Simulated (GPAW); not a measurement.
**Energy-loss spectra of C at finite momentum**

What would EELS show for C at finite q? The cell comes from an older database entry, whose edges can differ from later determinations, mostly by under a per cent.

Main program and level: GPAW 26.7.0; DFT, LDA, plane-wave PAW (GPAW data sets), scalar-relativistic, RPA, finite momentum transfer.

Report form: the programs' logs are mostly left out.

The database entry behind the starting cell differs from later determinations by our own check (an axis about 1.2 % long against later determinations), so it need not match the best structure at ambient conditions.

**1. The starting structure**

The structure is hexagonal, space group P6_3mc (No. 186). The conventional cell has a = 2.470 Å, b = 2.470 Å, c = 6.790 Å, α = 90.00°, β = 90.00°, γ = 120.00°. Nearest to C lie 3 C at 1.43 Å. Nearest to C lie 3 C at 1.43 Å.

**2. Ground state**

The self-consistent density comes first; it also tells whether there is a gap, which decides the occupations and the need for a Drude term.

This step: DFT, LDA, plane-wave PAW (GPAW data sets), scalar-relativistic, ground state (GPAW 26.7.0).

The input, gs.py:

```python
from ase import Atoms
from ase.dft.bandgap import bandgap
from gpaw import GPAW, PW, FermiDirac

atoms = Atoms(['C', 'C', 'C', 'C'],
              cell=[[2.470000000000, 0.000000000000, 0.000000000000],
                    [-1.235000000000, 2.139082747300, 0.000000000000],
                    [0.000000000000, 0.000000000000, 6.790000000000]],
              scaled_positions=[[0.666666666700, 0.333333333300, 0.505000000000],
                                [0.333333333300, 0.666666666700, 0.005000000000],
                                [0.000000000000, 0.000000000000, 0.500000000000],
                                [0.000000000000, 0.000000000000, 0.000000000000]],
              pbc=[True, True, True])
atoms.calc = GPAW(mode=PW(500), xc='LDA', kpts={'size': (12, 12, 4), 'gamma': True},
                  occupations=FermiDirac(0.05), maxiter=150, txt='gs.txt')
print('energy (eV)', atoms.get_potential_energy())
print('Fermi level (eV)', atoms.calc.get_fermi_level())
print('valence electrons', atoms.calc.get_number_of_electrons())
print('gap (eV)', bandgap(atoms.calc, output=None)[0])
print('direct gap (eV)', bandgap(atoms.calc, direct=True, output=None)[0])
atoms.calc.write('gs.gpw')
```

Launch:

```bash
> OMP_NUM_THREADS=1 python gs.py
```

It took 24 s on 1 thread of Arm Neoverse N1, shared host; peak memory 0.15 GiB.

Read-outs, printed or worked out from the files:

- energy: -40.42 eV
- Fermi energy: 5.713 eV
- electrons: 16

There are states at the Fermi level within the smearing, so the occupations stay smeared.

**3. Bands for the response**

At the fixed density, many empty bands are solved on the mesh of the response, since the spectrum sums over them.

This step: DFT, LDA, plane-wave PAW (GPAW data sets), scalar-relativistic, bands at fixed density (GPAW 26.7.0).

The input, nscf.py:

```python
from ase.dft.bandgap import bandgap
from gpaw import GPAW, FermiDirac

calc = GPAW('gs.gpw').fixed_density(kpts={'size': (15, 15, 5), 'gamma': True}, nbands=43, convergence={'bands': 37},
                                    occupations=FermiDirac(0.05), txt='nscf.txt')
print('gap (eV)', bandgap(calc, output=None)[0])
print('direct gap (eV)', bandgap(calc, direct=True, output=None)[0])
print('top band over the Fermi level (eV)', min(calc.get_eigenvalues(kpt=k)[36] for k in range(len(calc.get_ibz_k_points()))) - calc.get_fermi_level())
calc.write('full.gpw', mode='all')
```

Launch:

```bash
> OMP_NUM_THREADS=1 python nscf.py
```

Run time: 2.9 min. Hardware: 1 thread; peak memory 0.23 GiB.

**4. Loss at finite momentum**

The inverse dielectric function at finite momentum is what electrons and inelastic X-rays measure.

This step: DFT, LDA, plane-wave PAW (GPAW data sets), scalar-relativistic, RPA, finite momentum transfer (GPAW 26.7.0).

The input, eels.py:

```python
import numpy as np
from gpaw.response.df import DielectricFunction

df = DielectricFunction('full.gpw', frequencies={'type': 'nonlinear', 'domega0': 0.03, 'omega2': 8},
                        ecut=50,
                        eta=0.15,
                        nbands=37,
                        txt='df.txt')
for i, q_c in enumerate([[0.0666666667, 0.0000000000, 0.0000000000], [0.1333333333, 0.0000000000, 0.0000000000], [0.2000000000, 0.0000000000, 0.0000000000], [0.2666666667, 0.0000000000, 0.0000000000], [0.3333333333, 0.0000000000, 0.0000000000], [0.4000000000, 0.0000000000, 0.0000000000]]):
    df.get_eels_spectrum(xc='RPA', q_c=np.array(q_c), filename=f'eels_{i}.csv')
```

Launch:

```bash
> OMP_NUM_THREADS=1 python eels.py
```

The job ended after 4 min (1 thread; peak memory 0.19 GiB).

Read-outs, printed or worked out from the files:

```
centre of weight of the strongest loss peak in the window : 27.78 eV
```

The loss function −Im 1/ε(q,E) has structure finer than the step of the table below, so its rows give means over 2 eV, whole bins alone (the curve runs from 0 to 36 eV). Peaks (eV: height): q = 0.20 Å⁻¹ 7.0: 1.12, 22.9: 1.67, 28.7: 3.01; q = 0.39 Å⁻¹ 7.2: 1.05, 28.7: 2.63; q = 0.59 Å⁻¹ 8.2: 1.12, 28.4: 2.28, 29.9: 2.32; q = 0.78 Å⁻¹ 8.9: 0.872, 27.1: 1.75, 30.3: 2.10; q = 0.98 Å⁻¹ 10.2: 0.508, 31.5: 1.92.

The momentum lies along (0.87, 0.50, 0.00); sum at mesh points, not converged in k. Loss function −Im 1/ε(q,E) against energy loss; means over each step:

```
energy loss (eV)  q = 0.20 Å⁻¹  q = 0.39 Å⁻¹  q = 0.59 Å⁻¹  q = 0.78 Å⁻¹  q = 0.98 Å⁻¹  q = 1.17 Å⁻¹
               2        0.0692        0.0408        0.0157       0.00635       0.00400       0.00312
               4        0.0903         0.104         0.106        0.0851        0.0607        0.0445
               6         0.510         0.304         0.195         0.224         0.245         0.238
               8         0.356         0.554         0.633         0.403         0.250         0.219
              10        0.0365        0.0473        0.0911         0.302         0.384         0.260
              12        0.0808        0.0751        0.0632        0.0608         0.109         0.222
              14         0.141         0.120         0.125         0.111        0.0996        0.0929
              16         0.250         0.226         0.178         0.151         0.150         0.140
              18         0.337         0.340         0.290         0.244         0.195         0.183
              20         0.682         0.517         0.434         0.338         0.275         0.228
              22         0.968         0.909         0.746         0.575         0.437         0.315
              24          1.40          1.37          1.16         0.955         0.687         0.510
              26          2.13          1.80          1.61          1.32          1.04         0.775
              28          2.66          2.40          2.01          1.63          1.44          1.12
              30          1.89          2.06          2.08          1.92          1.59          1.41
              32          1.15          1.34          1.57          1.77          1.78          1.55
              34         0.912         0.973          1.14          1.28          1.44          1.47
```

**5. Summary of results**

```
centre of weight of the strongest loss peak in the window (loss at finite momentum, q = 0.20 per Å) : 27.8 eV
```

What this shows: At q = 0.20 Å⁻¹ the loss function has distinct maxima near 7.0 eV, 22.9 eV, 27.2 eV and 28.7 eV. Loss at finite momentum: the centre of weight of the main loss peak, taken over the points above half height, moves from 27.8 eV at q = 0.20 Å⁻¹ to 30.1 eV at 0.78 Å⁻¹. Heights and fine structure depend on the k-mesh and the broadening typed. The window ends at 36 eV, and stronger loss can lie above it. 

[Machine, clock and banner lines and Python warnings are left out of the logs.]

[Logs are printed without paths, hosts, clocks, repeated set-up lines and the standing remarks that a program may print on its own settings, such as how far it seeks lower states.]

[Hosts, paths, dates, database ids (printed as entryN), source tags and the programs' standing remarks are cut or masked in the printed files.]
